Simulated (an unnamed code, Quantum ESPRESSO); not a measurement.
# K2Se (Fm-3m): Raman and infrared activity

Which lines does K2Se (Fm-3m) show in Raman and infrared spectra?

Program: Quantum ESPRESSO 8.0 development, patched. Level of theory: DFT LDA, scalar-relativistic, plane waves, PseudoDojo norm-conserving pseudopotentials. Results are calculated unless marked as measured.

**1. The structure**

It takes space group Fm-3m (No. 225, cubic). The conventional cell has a = 7.676 Å, b = 7.676 Å, c = 7.676 Å, α = 90.00°, β = 90.00°, γ = 90.00°. K has 4 Se at 3.32 Å nearest. Nearest to Se lie 8 K at 3.32 Å. Farther neighbours and most contacts between anions are not listed.

**2. A first look**

Before anything dear is run, a loose run with smearing shows whether this is a metal and how far the cell is from rest.

Contents of probe.in:

```
&control
   calculation = 'scf'
   prefix = 'x'
   outdir = './tmp'
   pseudo_dir = './pseudo'
   tprnfor = .true.
   tstress = .true.
   verbosity = 'high'
/
&system
   ibrav = 0
   nat = 3
   ntyp = 2
   ecutwfc = 78.0
   occupations = 'smearing'
   smearing = 'gaussian'
   degauss = 0.01
/
&electrons
   conv_thr = 1.0d-07
   mixing_beta = 0.7
   electron_maxstep = 100
/
ATOMIC_SPECIES
 K      39.0983  K.upf
 Se     78.9710  Se.upf
CELL_PARAMETERS angstrom
    -3.838000000    0.000000000    3.838000000
     0.000000000    3.838000000    3.838000000
    -3.838000000    3.838000000    0.000000000
ATOMIC_POSITIONS crystal
 K      0.750000000   0.750000000   0.750000000
 K      0.250000000   0.250000000   0.250000000
 Se     0.000000000   0.000000000   0.000000000
K_POINTS automatic
 4 4 4 0 0 0
```

Run with:

```sh
> OMP_NUM_THREADS=1 mpirun -n 8 pw.x -nk 8 -in probe.in > probe.out
```

Log:

```text
[banners, grids, parts of the stress and lines that vanish by symmetry left out]
Program PWSCF v.8.0dev
     Message from routine setup:
     using ibrav=0 with symmetry is DISCOURAGED, use correct ibrav instead
[...]
kinetic-energy cutoff     =      78.0000  Ry
     charge density cutoff     =     312.0000  Ry
     scf convergence threshold =      1.0E-07
[...]
Exchange-correlation= SLA-PW-NOGX-NOGC
                           (   1   4   0   0   0   0   0)
[...]
48 Sym. Ops., with inversion, found
[...]
(     0          1          0      )
                  (     0          0          1      )
[...]
(  0.0000000  1.0000000  0.0000000 )
                  ( -0.0000000 -0.0000000  1.0000000 )
[...]
(     1          0         -1      )
                  (     0          0         -1      )
[...]
( -1.0000000  0.0000000  0.0000000 )
                  (  0.0000000  1.0000000 -0.0000000 )
[...]
number of k points=     8  Gaussian smearing, width (Ry)=  0.0100
[...]
c_bands: 1 eigenvalues not converged on the other pools
[...]
End of self-consistent calculation
[...]
the Fermi energy is     3.4720 ev
!    total energy              =    -362.29218364 Ry
[...]
convergence has been achieved in   8 iterations
[...]
atom    1 type  1   force =    -0.00000000    0.00000000    0.00000000
     atom    2 type  1   force =     0.00000000   -0.00000000    0.00000000
     atom    3 type  2   force =     0.00000000    0.00000000   -0.00000000
[...]
Total force =     0.000000     Total SCF correction =     0.000000
[...]
total   stress  (Ry/bohr**3)                   (kbar)     P=      -16.12
[...]
XML data file, charge density, pseudopotentials, collected wavefunctions

   JOB DONE.
```

Elapsed: 4.9 s, on 8 MPI ranks of Arm Neoverse V1, shared host.

Read from the output:

| Quantity | Value |
| --- | --- |
| volume per atom | 37.69 Å³ |
| pressure | -1.612 GPa |
| gap on the k-mesh | 1.895 eV |

A gap of 1.9 eV opens on this mesh, so the crystal is taken as an insulator; the start stands at -1.6 GPa.

**3. Relaxing the cell and atoms**

The harmonic expansion starts where the forces on the atoms vanish, and stress shifts the frequencies, so cell and atoms are relaxed with tight thresholds.

Contents of relax.in:

```
&control
   calculation = 'vc-relax'
   prefix = 'x'
   outdir = './tmp'
   pseudo_dir = './pseudo'
   tprnfor = .true.
   tstress = .true.
   forc_conv_thr = 2.0d-05
   etot_conv_thr = 1.0d-07
   nstep = 40
/
&system
   ibrav = 0
   nat = 3
   ntyp = 2
   ecutwfc = 78.0
   occupations = 'fixed'
   nbnd = 19
/
&electrons
   conv_thr = 1.0d-11
   mixing_beta = 0.7
   electron_maxstep = 100
/
&ions
/
&cell
   press_conv_thr = 0.2
/
ATOMIC_SPECIES
 K      39.0983  K.upf
 Se     78.9710  Se.upf
CELL_PARAMETERS angstrom
    -3.838000000    0.000000000    3.838000000
     0.000000000    3.838000000    3.838000000
    -3.838000000    3.838000000    0.000000000
ATOMIC_POSITIONS crystal
 K      0.750000000   0.750000000   0.750000000
 K      0.250000000   0.250000000   0.250000000
 Se     0.000000000   0.000000000   0.000000000
K_POINTS automatic
 6 6 6 0 0 0
```

Run with:

```sh
> OMP_NUM_THREADS=1 mpirun -n 8 pw.x -nk 8 -in relax.in > relax.out
```

Log:

```text
[banners, grids, parts of the stress and lines that vanish by symmetry left out]
[banner, memory and clock lines left out]
Program PWSCF v.8.0dev

[...]
kinetic-energy cutoff     =      78.0000  Ry
     charge density cutoff     =     312.0000  Ry
     scf convergence threshold =      1.0E-11
[...]
energy convergence thresh.=      1.0E-07
     force convergence thresh. =      2.0E-05
     press convergence thresh. =      2.0E-01
     Exchange-correlation= SLA-PW-NOGX-NOGC
                           (   1   4   0   0   0   0   0)
[...]
48 Sym. Ops., with inversion, found
[...]
number of k points=    16
[...]
End of self-consistent calculation
[...]
highest occupied, lowest unoccupied level (ev):     2.6835    4.5793
!    total energy              =    -362.29223288 Ry
[...]
convergence has been achieved in  13 iterations
[...]
atom    1 type  1   force =    -0.00000000   -0.00000000    0.00000000
     atom    2 type  1   force =    -0.00000000   -0.00000000   -0.00000000
     atom    3 type  2   force =    -0.00000000   -0.00000000    0.00000000
     Total force =     0.000000     Total SCF correction =     0.000000
[...]
total   stress  (Ry/bohr**3)                   (kbar)     P=      -16.18
[...]
number of bfgs steps    =   0
[...]
CELL_PARAMETERS (angstrom)
[...]
ATOMIC_POSITIONS (crystal)
K                0.7500000000        0.7500000000        0.7500000000
K                0.2500000000        0.2500000000        0.2500000000
Se               0.0000000000       -0.0000000000        0.0000000000
[...]
New effective cutoffs (rho, wfc):  312.99   78.42
[...]
End of self-consistent calculation
[...]
highest occupied, lowest unoccupied level (ev):     2.7393    4.6514
!    total energy              =    -362.29289507 Ry
[...]
convergence has been achieved in   7 iterations
[...]
atom    1 type  1   force =    -0.00000000   -0.00000000   -0.00000000
     atom    2 type  1   force =    -0.00000000   -0.00000000    0.00000000
     atom    3 type  2   force =     0.00000000    0.00000000    0.00000000
     Total force =     0.000000     Total SCF correction =     0.000000
[...]
total   stress  (Ry/bohr**3)                   (kbar)     P=      -14.85
[...]
number of bfgs steps    =   1
[...]
WARNING: bfgs curvature condition failed, Theta= 0.877
[...]
CELL_PARAMETERS (angstrom)
[...]
ATOMIC_POSITIONS (crystal)
K                0.7500000000        0.7500000000        0.7500000000
[...]
New effective cutoffs (rho, wfc):  315.60   79.07
[...]
End of self-consistent calculation
[...]
highest occupied, lowest unoccupied level (ev):     2.8245    4.7614
!    total energy              =    -362.29377410 Ry
[...]
convergence has been achieved in  10 iterations
[...]
atom    1 type  1   force =    -0.00000000   -0.00000000   -0.00000000
     atom    2 type  1   force =     0.00000000    0.00000000    0.00000000
     atom    3 type  2   force =    -0.00000000    0.00000000    0.00000000
     Total force =     0.000000     Total SCF correction =     0.000000
[...]
total   stress  (Ry/bohr**3)                   (kbar)     P=      -12.79
[...]
number of bfgs steps    =   2
[...]
CELL_PARAMETERS (angstrom)
[...]
ATOMIC_POSITIONS (crystal)
[...]
atom    2 type  1   force =    -0.00000000   -0.00000000    0.00000000
[...]
Total force =     0.000000     Total SCF correction =     0.000000
[...]
total   stress  (Ry/bohr**3)                   (kbar)     P=       -4.33
[...]
number of bfgs steps    =   4
[...]
CELL_PARAMETERS (angstrom)
[...]
ATOMIC_POSITIONS (crystal)
[...]
New effective cutoffs (rho, wfc):  330.66   82.85
[...]
highest occupied, lowest unoccupied level (ev):     3.3322    5.4105
!    total energy              =    -362.29603369 Ry
[...]
convergence has been achieved in   9 iterations
[...]
Total force =     0.000000     Total SCF correction =     0.000000
[...]
total   stress  (Ry/bohr**3)                   (kbar)     P=        0.29
[...]
number of bfgs steps    =   5
[...]
CELL_PARAMETERS (angstrom)
[...]
ATOMIC_POSITIONS (crystal)
[...]
New effective cutoffs (rho, wfc):  330.34   82.77
[...]
highest occupied, lowest unoccupied level (ev):     3.3214    5.3968
!    total energy              =    -362.29603464 Ry
[...]
convergence has been achieved in   7 iterations
[...]
atom    2 type  1   force =    -0.00000000   -0.00000000    0.00000000
     atom    3 type  2   force =     0.00000000    0.00000000    0.00000000
     Total force =     0.000000     Total SCF correction =     0.000000
[...]
total   stress  (Ry/bohr**3)                   (kbar)     P=       -0.01
[...]
number of bfgs steps    =   6
[...]
small trust_radius: resetting bfgs history
[...]
CELL_PARAMETERS (angstrom)
[...]
ATOMIC_POSITIONS (crystal)
[...]
New effective cutoffs (rho, wfc):  330.35   82.77
[...]
End of self-consistent calculation
[...]
highest occupied, lowest unoccupied level (ev):     3.3214    5.3968
!    total energy              =    -362.29603464 Ry
[...]
convergence has been achieved in   2 iterations
[...]
atom    1 type  1   force =    -0.00000000    0.00000000    0.00000000
     atom    2 type  1   force =     0.00000000    0.00000000   -0.00000000
     atom    3 type  2   force =    -0.00000000   -0.00000000   -0.00000000
     Total force =     0.000000     Total SCF correction =     0.000000
[...]
total   stress  (Ry/bohr**3)                   (kbar)     P=       -0.01
[...]
bfgs converged in   8 scf cycles and   7 bfgs steps
[...]
End of BFGS Geometry Optimization
     Final enthalpy           =    -362.2960346416 Ry
     File ./tmp/x.bfgs deleted, as requested
[...]
CELL_PARAMETERS (angstrom)
[...]
ATOMIC_POSITIONS (crystal)
[...]
K                0.2500000000        0.2500000000        0.2500000000
Se               0.0000000000       -0.0000000000        0.0000000000
[...]
Final scf calculation at the relaxed structure.
[...]
kinetic-energy cutoff     =      78.0000  Ry
     charge density cutoff     =     312.0000  Ry
     scf convergence threshold =      1.0E-13
[...]
press convergence thresh. =      2.0E-01
     Exchange-correlation= SLA-PW-NOGX-NOGC
                           (   1   4   0   0   0   0   0)
[...]
48 Sym. Ops., with inversion, found
[...]
number of k points=    16
[...]
End of self-consistent calculation
[...]
highest occupied, lowest unoccupied level (ev):     3.3214    5.3968
!    total energy              =    -362.29578431 Ry
[...]
convergence has been achieved in  15 iterations
[...]
atom    1 type  1   force =     0.00000000    0.00000000    0.00000000
     atom    2 type  1   force =    -0.00000000    0.00000000   -0.00000000
     atom    3 type  2   force =     0.00000000    0.00000000    0.00000000
     Total force =     0.000000     Total SCF correction =     0.000000
[...]
total   stress  (Ry/bohr**3)                   (kbar)     P=       -1.23
[...]
XML data file, charge density, pseudopotentials, collected wavefunctions
```

Wall time 68 s (8 MPI ranks).

The steps of the relaxation:

```
step  energy less that of the first step (eV)  largest force (eV/Å)  pressure (GPa)  volume (Å³)
   1                                   0.0000                0.0000           -1.62       113.07
   2                                  -0.0090                0.0000           -1.48       112.14
   3                                  -0.0210                0.0000           -1.28       110.75
   4                                  -0.0354                0.0000           -0.96       108.70
   5                                  -0.0486                0.0000           -0.43       105.66
   6                                  -0.0517                0.0000            0.03       103.27
   7                                  -0.0517                0.0000            0.00       103.42
   8                                  -0.0517                0.0000            0.00       103.42
   9                                  -0.0483                0.0000           -0.12       103.42
```

```
conventional cell, symmetrised  before  after  change
                         a (Å)   7.676  7.451  -2.9 %
                         b (Å)   7.676  7.451  -2.9 %
                         c (Å)   7.676  7.451  -2.9 %
              volume (Å³/atom)   37.69  34.47  -8.5 %
```

Final coordinates:

```
K Se
1.0
    -3.72555    0.00000    3.72555
     0.00000    3.72555    3.72555
    -3.72555    3.72555    0.00000
K Se
2 1
Direct
  0.75000 0.75000 0.75000
  0.25000 0.25000 0.25000
  0.00000 0.00000 0.00000
```

The last row of the table of steps is pw.x's closing run on a basis chosen anew for the final cell, so its energy can jump.

Read from the output:

```yaml
volume_per_atom: 34.47 Å³
pressure: -0.123 GPa
gap_on_the_k_mesh: 2.075 eV
```

The volume changes by -8.5 % from the cell with which this run began.

**4. Self-consistent run for the response**

The response is built on this ground state, so it is converged far tighter than an energy would need. With a gap, occupations are fixed, which also allows the response to an electric field.

Contents of scf.in:

```
&control
   calculation = 'scf'
   prefix = 'x'
   outdir = './tmp'
   pseudo_dir = './pseudo'
   tprnfor = .true.
   tstress = .true.
/
&system
   ibrav = 0
   nat = 3
   ntyp = 2
   ecutwfc = 78.0
   occupations = 'fixed'
   nbnd = 19
/
&electrons
   conv_thr = 1.0d-12
   mixing_beta = 0.7
   electron_maxstep = 100
/
ATOMIC_SPECIES
 K      39.0983  K.upf
 Se     78.9710  Se.upf
CELL_PARAMETERS angstrom
    -3.725547038    0.000000000    3.725547038
     0.000000000    3.725547038    3.725547038
    -3.725547038    3.725547038    0.000000000
ATOMIC_POSITIONS crystal
 K      0.750000000   0.750000000   0.750000000
 K      0.250000000   0.250000000   0.250000000
 Se     0.000000000   0.000000000   0.000000000
K_POINTS automatic
 6 6 6 0 0 0
```

Run with:

```sh
> OMP_NUM_THREADS=1 mpirun -n 8 pw.x -nk 8 -in scf.in > scf.out
```

Log:

```text
[banners, grids, parts of the stress and lines that vanish by symmetry left out]
[banner, memory and clock lines left out]
Program PWSCF v.8.0dev

[...]
kinetic-energy cutoff     =      78.0000  Ry
     charge density cutoff     =     312.0000  Ry
     scf convergence threshold =      1.0E-12
[...]
Exchange-correlation= SLA-PW-NOGX-NOGC
                           (   1   4   0   0   0   0   0)
[...]
48 Sym. Ops., with inversion, found
[...]
number of k points=    16
[...]
c_bands: 1 eigenvalues not converged on the other pools
[...]
End of self-consistent calculation
[...]
highest occupied, lowest unoccupied level (ev):     3.3214    5.3968
!    total energy              =    -362.29578431 Ry
[...]
convergence has been achieved in  13 iterations
[...]
atom    1 type  1   force =    -0.00000000   -0.00000000    0.00000000
     atom    2 type  1   force =     0.00000000    0.00000000   -0.00000000
     atom    3 type  2   force =     0.00000000   -0.00000000    0.00000000
     Total force =     0.000000     Total SCF correction =     0.000000
[...]
total   stress  (Ry/bohr**3)                   (kbar)     P=       -1.23
[...]
XML data file, charge density, pseudopotentials, collected wavefunctions
```

Run time: 11 s. Hardware: 8 MPI ranks.

The cell stands at -0.12 GPa, close enough for phonons.

[end of part 1 of 3]

[Host names and launcher messages were left out of these logs when they were recorded.]

[Logs are printed without paths, hosts, clocks, repeated set-up lines and the standing remarks that a program may print on its own settings, such as how far it seeks lower states.]

[Hosts, paths, dates, database ids (printed as entryN), source tags and the programs' standing remarks are cut or masked in the printed files.]
